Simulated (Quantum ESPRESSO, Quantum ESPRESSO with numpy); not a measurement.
# Strain and the band edges of CdBr2, part 2 of 2

Aim: how do the band edges of CdBr2 move and split under small strains? The cell was relaxed beforehand at this level; its volume lies 3.7 % under that of the starting entry.

Quantum ESPRESSO 7.5; DFT LDA, scalar-relativistic, plane waves, GBRV ultrasoft pseudopotentials.

So far. Step 2 (Ground state): At this level the gap is 2.55 eV on the k-mesh of the self-consistent run, which can miss the band edges. Step 3 (Effective masses): The refined gap is 2.549 eV, within a few meV of the value on the ground-state mesh.

The database entry behind the starting cell has ideal inner coordinates that were not refined, so it need not match the best structure at ambient conditions.

**12. Ground state of the strained cell: along z, +1 %**

A stretch along z gives the potentials and stresses for that axis.

The cell differs from the one that the last finished run ended in (a 6.495 → 6.558 Å, b 6.495 → 6.558 Å, c 6.501 → 6.558 Å, α 35.0 → 34.8°, β 35.0 → 34.8°).

relax.in

```
&CONTROL
  calculation   = 'relax'
  prefix        = 'x'
  outdir        = './tmp'
  pseudo_dir    = './pseudo'
  tprnfor       = .true.
  tstress       = .true.
  forc_conv_thr = 1.5d-04
  etot_conv_thr = 1.0d-06
  nstep         = 40
/
&SYSTEM
  ibrav       = 0
  nat         = 3
  ntyp        = 2
  ecutwfc     = 40.0
  ecutrho     = 240.0
  occupations = 'fixed'
  nbnd        = 15
/
&ELECTRONS
  conv_thr         = 1.0d-10
  mixing_beta      = 0.7
  electron_maxstep = 100
/
&IONS
/
ATOMIC_SPECIES
 Cd    112.4140  Cd.upf
 Br     79.9040  Br.upf
CELL_PARAMETERS angstrom
     1.958595526    1.130795655    6.155713289
    -1.958595526    1.130795655    6.155713289
     0.000000000   -2.261591308    6.155713289
ATOMIC_POSITIONS crystal
 Cd     0.000000000   0.000000000   0.000000000
 Br     0.248740651   0.248740651   0.248740651
 Br     0.751259349   0.751259349   0.751259349
K_POINTS automatic
 6 6 6 0 0 0
```

Started as:

```sh
> OMP_NUM_THREADS=1 mpirun -n 4 pw.x -nk 4 -in relax.in > relax.out
```

Run time: 63 s. Hardware: 4 MPI ranks of Arm Neoverse V1, shared host; peak memory 0.18 GiB; 4.2 min of CPU time.

The relaxation ends 0.3 meV an atom lower, with a largest force of 4.1e-5 eV/Å.

**13. Strained cell: along z, +1 %**

bands.in

```
&CONTROL
  verbosity = 'high'
  calculation   = 'bands'
  prefix        = 'x'
  outdir        = './tmp'
  pseudo_dir    = './pseudo'
/
&SYSTEM
  nbnd = 19
  ibrav       = 0
  nat         = 3
  ntyp        = 2
  ecutwfc     = 40.0
  ecutrho     = 240.0
  occupations = 'fixed'
/
&ELECTRONS
  diago_full_acc = .true.
  diago_thr_init = 1.0d-9
  conv_thr         = 1.0d-10
  mixing_beta      = 0.7
  electron_maxstep = 100
/
ATOMIC_SPECIES
 Cd    112.4140  Cd.upf
 Br     79.9040  Br.upf
CELL_PARAMETERS angstrom
     1.958595526    1.130795655    6.155713289
    -1.958595526    1.130795655    6.155713289
     0.000000000   -2.261591308    6.155713289
ATOMIC_POSITIONS crystal
 Cd     0.000000000   0.000000000   0.000000000
 Br     0.249423718   0.249423718   0.249423718
 Br     0.750576282   0.750576282   0.750576282
K_POINTS crystal
 7
   0.000000000  0.000000000  0.000000000 1
   0.000000000  0.500000000  0.500000000 1
   0.500000000  0.000000000  0.500000000 1
   0.500000000  0.500000000  0.000000000 1
   0.000000000 -0.174656142  0.174656142 1
  -0.174656142  0.000000000  0.174656142 1
  -0.174656142  0.174656142  0.000000000 1
```

Started as:

```sh
> OMP_NUM_THREADS=1 mpirun -n 4 pw.x -nk 4 -in bands.in > bands.out
```

Elapsed: 3.8 s, on 4 MPI ranks; peak memory 0.18 GiB.

From the highest filled level of the list; bands 1 to 13 are filled. Levels at the listed points:

```
     k1       k2      k3  band 11 (eV)  band 12 (eV)  band 13 (eV)  band 14 (eV)  band 15 (eV)  band 16 (eV)
      0        0       0       -0.2608       -0.2015       -0.2015          2.58         4.992         7.788
      0      0.5     0.5        -1.478       -0.1121       -0.0375          3.15         5.312         7.417
    0.5        0     0.5        -1.478       -0.1121       -0.0375          3.15         5.312         7.417
    0.5      0.5       0        -1.478       -0.1121       -0.0375          3.15         5.312         7.417
      0  -0.1747  0.1747        -1.168        -0.932             0         4.387         6.442         7.238
-0.1747        0  0.1747        -1.168        -0.932             0         4.387         6.442         7.238
-0.1747   0.1747       0        -1.168        -0.932             0         4.387         6.442         7.238
```

**14. Ground state of the strained cell: along z, -1 %**

The cell differs from the one that the last finished run ended in (a 6.558 → 6.444 Å, b 6.558 → 6.444 Å, c 6.558 → 6.444 Å, α 34.8 → 35.4°, β 34.8 → 35.4°, γ 34.8 → 35.4°).

relax.in, as its differences from that of step 12:

```diff
@@ -31,5 +31,5 @@
 CELL_PARAMETERS angstrom
-     1.958595526    1.130795655    6.155713289
-    -1.958595526    1.130795655    6.155713289
-     0.000000000   -2.261591308    6.155713289
+     1.958595526    1.130795655    6.033817977
+    -1.958595526    1.130795655    6.033817977
+     0.000000000   -2.261591308    6.033817977
 ATOMIC_POSITIONS crystal
```

Started as:

```sh
> OMP_NUM_THREADS=1 mpirun -n 4 pw.x -nk 4 -in relax.in > relax.out
```

Wall time 57 s (4 MPI ranks); peak memory 0.18 GiB.

The relaxation ends 0.3 meV an atom lower, with a largest force of 3.3e-5 eV/Å.

**15. Strained cell: along z, -1 %**

bands.in, as its differences from that of step 13:

```diff
@@ -27,9 +27,9 @@
 CELL_PARAMETERS angstrom
-     1.958595526    1.130795655    6.155713289
-    -1.958595526    1.130795655    6.155713289
-     0.000000000   -2.261591308    6.155713289
+     1.958595526    1.130795655    6.033817977
+    -1.958595526    1.130795655    6.033817977
+     0.000000000   -2.261591308    6.033817977
 ATOMIC_POSITIONS crystal
  Cd     0.000000000   0.000000000   0.000000000
- Br     0.249423718   0.249423718   0.249423718
- Br     0.750576282   0.750576282   0.750576282
+ Br     0.248073042   0.248073042   0.248073042
+ Br     0.751926958   0.751926958   0.751926958
 K_POINTS crystal
```

Started as:

```sh
> OMP_NUM_THREADS=1 mpirun -n 4 pw.x -nk 4 -in bands.in > bands.out
```

Wall time 3.6 s (4 MPI ranks); peak memory 0.18 GiB; 14 s of CPU time.

From the highest filled level of the list; bands 1 to 13 are filled. Levels at the listed points:

```
     k1       k2      k3  band 11 (eV)  band 12 (eV)  band 13 (eV)  band 14 (eV)  band 15 (eV)  band 16 (eV)
      0        0       0       -0.2906       -0.2906       -0.2376          2.52         4.905         7.684
      0      0.5     0.5        -1.488       -0.1405        -0.039         3.064          5.25         7.346
    0.5        0     0.5        -1.488       -0.1405        -0.039         3.064          5.25         7.346
    0.5      0.5       0        -1.488       -0.1405        -0.039         3.064          5.25         7.346
      0  -0.1747  0.1747        -1.241        -1.039             0         4.353         6.407         7.146
-0.1747        0  0.1747        -1.241        -1.039             0         4.353         6.407         7.146
-0.1747   0.1747       0        -1.241        -1.039             0         4.353         6.407         7.146
```

**16. Deformation potentials**

Levels of different cells share no zero. Differences between bands need none; single edges are taken against the potential at the nuclei.

This step: DFT LDA, scalar-relativistic, plane waves, GBRV ultrasoft pseudopotentials (Quantum ESPRESSO with numpy post-processing).

This step gave:

```
modulus for uniform scaling (Voigt)     : 25.8 GPa
conduction volume potential             : -2.183 eV, from the electrostatic potential at the nuclei
valence volume potential                : -1.855 eV, from the electrostatic potential at the nuclei
longitudinal constants                  : 55.8, 55.8, 26.4 GPa, along x, y and z of the run's Cartesian frame, ions relaxed
effective acoustic potentials           : 2.25, 2.35 eV, electrons and holes, as the scattering model takes them: the volume part, with a shear part where a uniaxial potential or b and d were obtained; below cubic symmetry the r.m.s. over the strain directions that were run, each counted once
bulk modulus                            : 21.7 GPa
volume deformation potential of the gap : -0.329 eV, dE_gap/dlnV
pressure coefficient of the gap         : -57.8 meV/GPa
```

Central differences at +-0.01; hydro per unit volume strain; mean over a degenerate set; potential at the nuclei: smooth potential under a Gaussian of 0.2 Å, mean over atoms; neither reference gives absolute potentials. Deformation, by row:

```
strain        band       point  kx (Å⁻¹)  ky (Å⁻¹)  kz (Å⁻¹)  dE/d(strain), from the electrostatic potential at the nuclei (eV)  the same from the deepest semicore band (eV)  lowest branch less the mean (eV)  highest branch less the mean (eV)
 hydro  conduction           Γ         0         0         0                                                             -2.183                                             -                                 -                                  -
 hydro  conduction           F    -0.802    -0.463     0.344                                                              0.722                                             -                                 -                                  -
 hydro     valence  Γ-S_0 0.51      0.28    -0.485         0                                                             -1.855                                             -                                 -                                  -
    xx  conduction           Γ         0         0         0                                                             -3.186                                             -                                 -                                  -
    xx  conduction           F    -0.802    -0.463     0.344                                                              1.473                                             -                                 -                                  -
    xx  conduction           F         0     0.926     0.344                                                             -1.358                                             -                                 -                                  -
    xx     valence  Γ-S_0 0.51      0.28    -0.485         0                                                             -1.535                                             -                                 -                                  -
    xx     valence  Γ-S_0 0.51     -0.56         0         0                                                             -0.719                                             -                                 -                                  -
    zz  conduction           Γ         0         0         0                                                             -0.052                                             -                                 -                                  -
    zz  conduction           F    -0.802    -0.463     0.344                                                              1.246                                             -                                 -                                  -
    zz     valence  Γ-S_0 0.51      0.28    -0.485         0                                                             -3.055                                             -                                 -                                  -
```

One per cent more volume, by uniform scaling, moves the gap of 2.55 eV by -3 meV.

**17. Outcome**

```
modulus for uniform scaling (Voigt)     : 25.8 GPa
conduction volume potential             : -2.183 eV, from the electrostatic potential at the nuclei
valence volume potential                : -1.855 eV, from the electrostatic potential at the nuclei
longitudinal constants                  : 55.8, 55.8, 26.4 GPa, along x, y and z of the run's Cartesian frame, ions relaxed
effective acoustic potentials           : 2.25, 2.35 eV, electrons and holes, as the scattering model takes them: the volume part, with a shear part where a uniaxial potential or b and d were obtained; below cubic symmetry the r.m.s. over the strain directions that were run, each counted once
bulk modulus                            : 21.7 GPa
volume deformation potential of the gap : -0.329 eV, dE_gap/dlnV
pressure coefficient of the gap         : -57.8 meV/GPa
```

The gap changes by -0.33 eV per unit of uniform volume strain, and by -58 meV per GPa of hydrostatic pressure. Uniform shrinking of the cell opens the gap. Pressure strains the axes unevenly, so the pressure coefficient follows from the strain along each axis and is not the volume potential over the bulk modulus. Differences between bands need no reference. Shifts of a single edge depend on the reference, and the one used here is not absolute. Spin–orbit coupling is left out, which can shift and split bands of the heavier elements. If the crystal is layered, the relaxed spacing and all that follows from it lack the dispersion forces that bind the layers. Below cubic symmetry pressure strains the axes unequally, so the pressure coefficient is built from the potentials along the axes and differs from −a/B.

[Launcher and loader lines and one remark on files are left out of these logs.]

[Logs are printed without paths, hosts, clocks, repeated set-up lines and the standing remarks that a program may print on its own settings, such as how far it seeks lower states.]

[Hosts, paths, dates, database ids (printed as entryN), source tags and the programs' standing remarks are cut or masked in the printed files.]
